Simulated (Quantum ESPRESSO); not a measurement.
# O K ELNES/XANES of NdO (Fm-3m) from DFT, part 3 of 3

Aim: the near-edge shape at the O K edge of NdO (Fm-3m), and what the core hole does to it.

Quantum ESPRESSO 7.5; X-ray absorption near-edge structure, plane-wave PAW LDA, one-electron final states by a Lanczos continued fraction.

So far. Step 8 (Spectrum with XCH, O atom 2): Main maxima below 24 eV (height): 1.7 eV (1.74), 3.8 eV (1.32), 5.8 eV (1.77), 8.4 eV (0.76), 11.9 eV (0.56) and 18.6 eV (2.01).  Step 8 (Spectrum with XCH, O atom 2): The total-energy difference is 535.03 eV. One term is added: -8.83 eV, since the hole is spin-paired here and a spin-polarised one costs that much less in the free atom (computed apart). The photon energy is then 526.20 eV.

## Step 9: Another broadening

The final state's lifetime shortens with energy, so measured features broaden above the edge; the saved Lanczos coefficients are redrawn with a width that grows.

File xspectra_plot.in:

```
&input_xspectra
   calculation='xanes_dipole', edge='K'
   prefix='x', outdir='tmp', xiabs=2, xe0=14.8182
   xonly_plot=.true., x_save_file='xanes.sav'
   xniter=3000, xcheck_conv=20, xerror=0.005
   xcoordcrys=.false., xepsilon(1)=1, xepsilon(2)=0, xepsilon(3)=0
/
&plot
   xnepoint=413, xemin=-10, xemax=45, terminator=.true., cut_occ_states=.true.
   gamma_mode='variable', gamma_energy(1)=4, gamma_energy(2)=25, gamma_value(1)=0.3, gamma_value(2)=2.5
/
&pseudos
   filecore='../O.wfc'
/
&cut_occ
   cut_desmooth=0.1, cut_stepl=0.05, cut_stepu=0.05, cut_ierror=1e-5
/
5 6 6 0 0 0
```

The run is started by

```console
> OMP_NUM_THREADS=1 xspectra.x -in xspectra_plot.in > xspectra_plot.out
```

Output:

```text
     [... banner and references ...]
Reading input_file
     -------------------------------------------------------------------------

     calculation: xanes_dipole

     xonly_plot: TRUE
        => only the spectrum plot

     main plot parameters:
        cut_occ_states: TRUE
        gamma_mode:  variable
        -> first, constant up to point ( 4.00, 0.30) [eV]
        -> then, linear up to point (25.00, 2.50) [eV]
        -> finally, constant up to xemax
        xemin [eV]: -10.00
        xemax [eV]:  45.00
        xnepoint:  413
[...]
xemin [eV]: -10.00
        xemax [eV]:  45.00
        xnepoint:  413
        energy-dependent broadening parameter:
         -> first, constant up to point ( 4.00, 0.30) [eV]
         -> then, linear up to point (25.00, 2.50) [eV]
         -> finally, constant up to xemax
        Core level energy [eV]:  -543.1
         (from electron binding energy of neutral atoms in X-ray data booklet)

     Cross-section successfully written in xanes.dat

     -------------------------------------------------------------------------
                                END JOB XSpectra
     -------------------------------------------------------------------------
[key lines of the parts left out:]
Fermi level [eV]:  15.1810
```

Elapsed: 5.1 s, on 1 MPI rank of Intel Xeon Platinum 8488C (Sapphire Rapids), shared host; peak memory 0.05 GiB.

With a Lorentzian half width 0.3 eV up to 4 eV, rising linearly to 2.5 eV at 25 eV, the maxima are 0.8 eV (1.56), 1.9 eV (1.98), 3.6 eV (1.43), 5.8 eV (1.74), 8.4 eV (0.73) and 18.0 eV (1.20).

## Step 10: Another broadening

The saved Lanczos coefficients are redrawn with another constant width, to see how the features depend on it.

Edit xspectra_plot.in of step 9 so:

```diff
@@ -9,3 +9,3 @@
    xnepoint=413, xemin=-10, xemax=45, terminator=.true., cut_occ_states=.true.
-   gamma_mode='variable', gamma_energy(1)=4, gamma_energy(2)=25, gamma_value(1)=0.3, gamma_value(2)=2.5
+   xgamma=0.25
 /
```

Output:

```text
     [... banner and references ...]
Reading input_file
     -------------------------------------------------------------------------

     calculation: xanes_dipole

     xonly_plot: TRUE
        => only the spectrum plot

     main plot parameters:
        cut_occ_states: TRUE
        gamma_mode:  constant
        -> using xgamma [eV]:  0.25
        xemin [eV]: -10.00
        xemax [eV]:  45.00
        xnepoint:  413
        xe0 [eV]:  14.818200 (energy zero read in input file)

     WARNING: variable ef_r is obsolete

[...]
Using the following parameters:
        xe0 [eV]:   14.8182
        the occupied states are elimintate from the spectrum
        xemin [eV]: -10.00
        xemax [eV]:  45.00
        xnepoint:  413
        constant broadening parameter [eV]:    0.250
        Core level energy [eV]:  -543.1
         (from electron binding energy of neutral atoms in X-ray data booklet)

     Cross-section successfully written in xanes.dat

     -------------------------------------------------------------------------
                                END JOB XSpectra
     -------------------------------------------------------------------------
[key lines of the parts left out:]
Fermi level [eV]:  15.1810
```

Wall time 5.1 s (1 MPI rank); peak memory 0.05 GiB.

With a Lorentzian half width 0.25 eV, the maxima are 0.8 eV (1.50), 1.9 eV (1.96), 3.6 eV (1.38), 5.9 eV (2.01), 8.4 eV (0.82) and 18.6 eV (2.30).

## Step 11: Supercell without a hole, the energy reference

The cell and mesh change for the next run, so it gets a reference energy of its own.

File scf.in:

```
&control
   calculation='scf', prefix='x', pseudo_dir='../pp', outdir='tmp', tprnfor=.true.
/
&system
   ibrav=0, nat=4, ntyp=2, nbnd=21
   ecutwfc=50, ecutrho=360
   occupations='smearing', smearing='mv', degauss=0.015
/
&electrons
   conv_thr=4.0e-08, electron_maxstep=120
   mixing_beta=0.5
/
ATOMIC_SPECIES
Nd 1.0 Nd.lda-spdn-kjpaw.UPF
O 1.0 O.lda-n-kjpaw.UPF
CELL_PARAMETERS angstrom
  0.00000000 -2.52581700 -2.52581700
  0.00000000 -2.52581700 2.52581700
  -5.05163400 0.00000000 0.00000000
ATOMIC_POSITIONS crystal
Nd   0.00000000 0.00000000 0.00000000
Nd   0.50000000 0.50000000 0.50000000
O    0.00000000 0.00000000 0.50000000
O    0.50000000 0.50000000 0.00000000
K_POINTS automatic
7 7 5 0 0 0
```

The run is started by

```console
> OMP_NUM_THREADS=1 mpirun --oversubscribe --bind-to none -np 4 pw.x -nk 4 -in scf.in > scf.out
```

Output:

```text
     [... banner and references ...]
[banner, memory and clock lines left out]
Found identity + ( -0.5000 -0.5000 -0.5000) symmetry
     This is a supercell, fractional translations are disabled
     using ibrav=0 with symmetry is DISCOURAGED, use correct ibrav instead

     G-vector sticks info

     bravais-lattice index     =            0
     lattice parameter (alat)  =       6.7502  a.u.
     unit-cell volume          =     434.9729 (a.u.)^3
[...]
convergence has been achieved in  14 iterations

     Forces acting on atoms (cartesian axes, Ry/au):

     atom    1 type  1   force =     0.00000000   -0.00000000    0.00000000
     atom    2 type  1   force =     0.00000000   -0.00000000    0.00000000
     atom    3 type  2   force =     0.00000000   -0.00000000    0.00000000
     atom    4 type  2   force =     0.00000000   -0.00000000    0.00000000

     Total force =     0.000000     Total SCF correction =     0.000000

     XML data file, charge density, pseudopotentials, collected wavefunctions
[key lines of the parts left out:]
!    total energy              =   -1053.00713998 Ry
the Fermi energy is    14.7236 ev
```

The job ended after 11 s (4 MPI ranks; peak memory 0.13 GiB; 42 s of CPU time).

## Step 12: Supercell with XCH, O atom 2

A smaller cell brings the holes closer; here they are 3.6 Å apart.

Changed against the first core-hole run: supercell atoms from 12 to 4.

Edit scf.in of step 11 so:

```diff
@@ -4,3 +4,3 @@
 &system
-   ibrav=0, nat=4, ntyp=2, nbnd=21
+   ibrav=0, nat=4, ntyp=3, nbnd=22
    ecutwfc=50, ecutrho=360
@@ -14,2 +14,3 @@
 Nd 1.0 Nd.lda-spdn-kjpaw.UPF
+O0 1.0 O.lda-n-kjpaw-1sch.UPF
 O 1.0 O.lda-n-kjpaw.UPF
@@ -22,3 +23,3 @@
 Nd   0.50000000 0.50000000 0.50000000
-O    0.00000000 0.00000000 0.50000000
+O0   0.00000000 0.00000000 0.50000000
 O    0.50000000 0.50000000 0.00000000
```

Output:

```text
     [... banner and references ...]
[banner, memory and clock lines left out]
using ibrav=0 with symmetry is DISCOURAGED, use correct ibrav instead

     G-vector sticks info

     bravais-lattice index     =            0
     lattice parameter (alat)  =       6.7502  a.u.
     unit-cell volume          =     434.9729 (a.u.)^3
     number of atoms/cell      =            4
     number of atomic types    =            3
[...]
convergence has been achieved in  11 iterations

     Forces acting on atoms (cartesian axes, Ry/au):

     atom    1 type  1   force =     0.00000000   -0.00000000    0.00000000
     atom    2 type  1   force =     0.00000000   -0.00000000    0.00000000
     atom    3 type  2   force =     0.00000000   -0.00000000    0.00000000
     atom    4 type  3   force =     0.00000000   -0.00000000    0.00000000

     Total force =     0.000000     Total SCF correction =     0.000000

     XML data file, charge density, pseudopotentials, collected wavefunctions
[key lines of the parts left out:]
!    total energy              =   -1063.42880815 Ry
the Fermi energy is    14.8669 ev
```

Wall time 8.5 s (4 MPI ranks); peak memory 0.13 GiB.

## Step 13: Spectrum with XCH, O atom 2

Changed against the first core-hole run: supercell atoms from 12 to 4.

File xspectra.in:

```
&input_xspectra
   calculation='xanes_dipole', edge='K'
   prefix='x', outdir='tmp', xiabs=2, xe0=14.8669
   xonly_plot=.false., x_save_file='xanes.sav'
   xniter=3000, xcheck_conv=20, xerror=0.005
   xcoordcrys=.false., xepsilon(1)=1, xepsilon(2)=0, xepsilon(3)=0
/
&plot
   xnepoint=413, xemin=-10, xemax=45, terminator=.true., cut_occ_states=.true.
   xgamma=0.4
/
&pseudos
   filecore='../O.wfc'
/
&cut_occ
   cut_desmooth=0.1, cut_stepl=0.05, cut_stepu=0.05, cut_ierror=1e-5
/
8 8 6 0 0 0
```

The run is started by

```console
> OMP_NUM_THREADS=1 mpirun --oversubscribe --bind-to none -np 4 xspectra.x -nk 4 -in xspectra.in > xspectra.out
```

Output:

```text
     [... banner and references ...]
Reading input_file

     calculation: xanes_dipole

     xepsilon  [cartesian coordinates]:   1.000000   0.000000   0.000000

     xonly_plot: FALSE
        => complete calculation: Lanczos + spectrum plot

     filecore (core-wavefunction file): ../O.wfc

     main plot parameters:
        cut_occ_states: TRUE
        gamma_mode:  constant
        -> using xgamma [eV]:  0.40
        xemin [eV]: -10.00
        xemax [eV]:  45.00
        xnepoint:  413
        xe0 [eV]:  14.866900 (energy zero read in input file)

[...]
Results of STEP 1 successfully written in x_save_file
     x_save_file name:
     ->  xanes.sav
     x_save_file version:  2

     ... End STEP 1 ...

     ... Begin STEP 2 ...

     The spectrum is calculated using the following parameters:
        xe0 [eV]:   14.8669
        the occupied states are elimintate from the spectrum
        xemin [eV]: -10.00
        xemax [eV]:  45.00
        xnepoint:  413
        constant broadening parameter [eV]:    0.400
        Core level energy [eV]:  -543.1
         (from electron binding energy of neutral atoms in X-ray data booklet)

     Cross-section successfully written in xanes.dat

     ... End STEP 2 ...

                                END JOB XSpectra
```

The job ended after 52 s (4 MPI ranks; peak memory 0.11 GiB; 3.4 min of CPU time).

These settings depart from the first run's and aren't meant as converged.

The scaled spectrum changes by 21 % r.m.s. The highest intensity below 16 eV goes from 5.8 eV (1.77) to 5.0 eV (1.66).

| E (eV) | first run | this run |
| --- | --- | --- |
| -2.0 | 0.09 | 0.09 |
| -0.5 | 0.35 | 0.38 |
| 1.0 | 1.42 | 1.23 |
| 2.5 | 1.20 | 1.30 |
| 4.0 | 1.27 | 1.51 |
| 5.5 | 1.66 | 1.44 |
| 7.0 | 0.69 | 0.56 |
| 8.5 | 0.75 | 0.69 |
| 10.0 | 0.51 | 0.50 |
| 11.5 | 0.50 | 0.62 |
| 13.0 | 0.36 | 0.43 |
| 14.5 | 0.37 | 0.52 |
| 16.0 | 1.10 | 1.28 |
| 17.5 | 1.49 | 1.71 |
| 19.0 | 1.72 | 1.16 |
| 20.5 | 0.62 | 0.60 |
| 22.0 | 0.56 | 0.51 |
| 23.5 | 0.35 | 0.32 |
| 25.0 | 0.29 | 0.31 |
| 26.5 | 0.32 | 0.34 |
| 28.0 | 0.47 | 0.58 |
| 29.5 | 0.66 | 0.82 |
| 31.0 | 0.77 | 0.74 |

## Step 14: What the core hole does

Both curves are counted from their own zero, so only the shift of weight within the empty states shows.

| E (eV) | no hole | XCH |
| --- | --- | --- |
| -2.0 | 0.08 | 0.09 |
| -1.0 | 0.15 | 0.19 |
| 0.0 | 0.61 | 0.88 |
| 1.0 | 1.24 | 1.42 |
| 2.0 | 1.46 | 1.68 |
| 3.0 | 1.25 | 1.09 |
| 4.0 | 1.40 | 1.27 |
| 5.0 | 1.21 | 1.33 |
| 6.0 | 1.91 | 1.69 |
| 7.0 | 1.32 | 0.69 |
| 8.0 | 0.70 | 0.63 |
| 9.0 | 0.99 | 0.65 |
| 10.0 | 0.77 | 0.51 |
| 11.0 | 0.39 | 0.42 |
| 12.0 | 0.58 | 0.55 |
| 13.0 | 0.37 | 0.36 |
| 14.0 | 0.27 | 0.34 |
| 15.0 | 0.33 | 0.52 |
| 16.0 | 0.71 | 1.10 |
| 17.0 | 0.84 | 1.41 |
| 18.0 | 1.07 | 1.59 |
| 19.0 | 1.99 | 1.72 |
| 20.0 | 1.24 | 0.76 |
| 21.0 | 0.79 | 0.57 |
| 22.0 | 0.72 | 0.56 |
| 23.0 | 0.54 | 0.42 |
| 24.0 | 0.34 | 0.31 |
| 25.0 | 0.31 | 0.29 |
| 26.0 | 0.31 | 0.32 |
| 27.0 | 0.29 | 0.33 |
| 28.0 | 0.37 | 0.47 |
| 29.0 | 0.44 | 0.59 |
| 30.0 | 0.58 | 0.74 |
| 31.0 | 0.68 | 0.77 |
| 32.0 | 0.60 | 0.76 |

With each curve scaled to its own mean, the area from −2 to 6 eV with the hole is 8.8 against 8.3, and the centre of weight from −1 to 20 eV moves by +0.3 eV (first and strongest maxima below 20 eV: 1.2 eV (1.33), 2.4 eV (1.62), 6.4 eV (2.33) and 19.2 eV (2.21) without the hole, 1.7 eV (1.74), 5.8 eV (1.77) and 18.6 eV (2.01) with it); the shape changes all the same, by 33 % r.m.s.

## Step 15: Runs not followed above

These runs aren't followed: redraws of a spectrum that repeat one shown, runs with a planted fault or a state judged unsound, or a program's part that gave no sound spectrum.

| program | step | status | elapsed |
| --- | --- | --- | --- |
| Quantum ESPRESSO | spectrum with XCH, other settings | converged | 2.6 min |

## Step 16: Summary of results

- absorber and edge: O K, atom 2 of the ground-state input (counted from 1)
- surroundings: 6 Nd at 2.53 Å (octahedral, site symmetry m-3m)
- highest intensity below 16 eV: 5.8 eV above the zero, height 1.77
- photon energy of the zero, with the added terms: 526.2 eV (raw 535.0 eV; LDA puts this hole about 4 eV below PBE, itself good to a few eV)

What this shows: The O K edge of atom 2, with 6 Nd at 2.53 Å (octahedral, site symmetry m-3m), has its highest intensity of the first 16 eV at 5.8 eV above the zero, near 532 eV in photon energy (LDA puts this hole about 4 eV below PBE, itself good to a few eV), 1.8 times the mean level of the first 20 eV (Lorentzian half width 0.4 eV). With each curve scaled to its own mean, the area from −2 to 6 eV with the hole is 8.8 against 8.3, and the centre of weight from −1 to 20 eV moves by +0.3 eV (first and strongest maxima below 20 eV: 1.2 eV (1.33), 2.4 eV (1.62), 6.4 eV (2.33) and 19.2 eV (2.21) without the hole, 1.7 eV (1.74), 5.8 eV (1.77) and 18.6 eV (2.01) with it); the shape changes all the same, by 33 % r.m.s. A cell with holes 3.6 Å apart changes the curve by 21 % r.m.s. (15 % after the best shift). 2 further runs of this session are left out of this account as redundant. The run has no spin polarisation, although Nd can carry a moment. Lanthanide 4f electrons are frozen in the core. The unit cell's mesh shows no gap over 0.35 eV. That is right for a metallic compound; for a small-gap or correlated insulator it would be the fault of the functional or of the assumed magnetic order, and the hole would be screened too well. The holes are only 6.2 Å apart, so the shape is probably not converged with cell size; no larger cell was run here. Lifetime broadening is put in by hand, and intensities beyond about 20 eV depend on it and on the partial waves; weight that the partial waves miss at high energy is lost. The structure is a computed Materials Project entry and may be a hypothetical form.

[Banner, clock and machine lines of the logs are left out without a mark of their own.]

[Logs are printed without paths, hosts, clocks, repeated set-up lines and the standing remarks that a program may print on its own settings, such as how far it seeks lower states.]

[Hosts, paths, dates, database ids (printed as entryN), source tags and the programs' standing remarks are cut or masked in the printed files.]

[Lists of maxima count a maximum above −3 eV only where it reaches 4 % of the highest in the window and stands out from its surroundings by 2 % of it (1.5 % where it reaches 55 %); shoulders and weaker maxima are passed over, and of the rest the first, up to two pre-edge ones and the few strongest are named.]
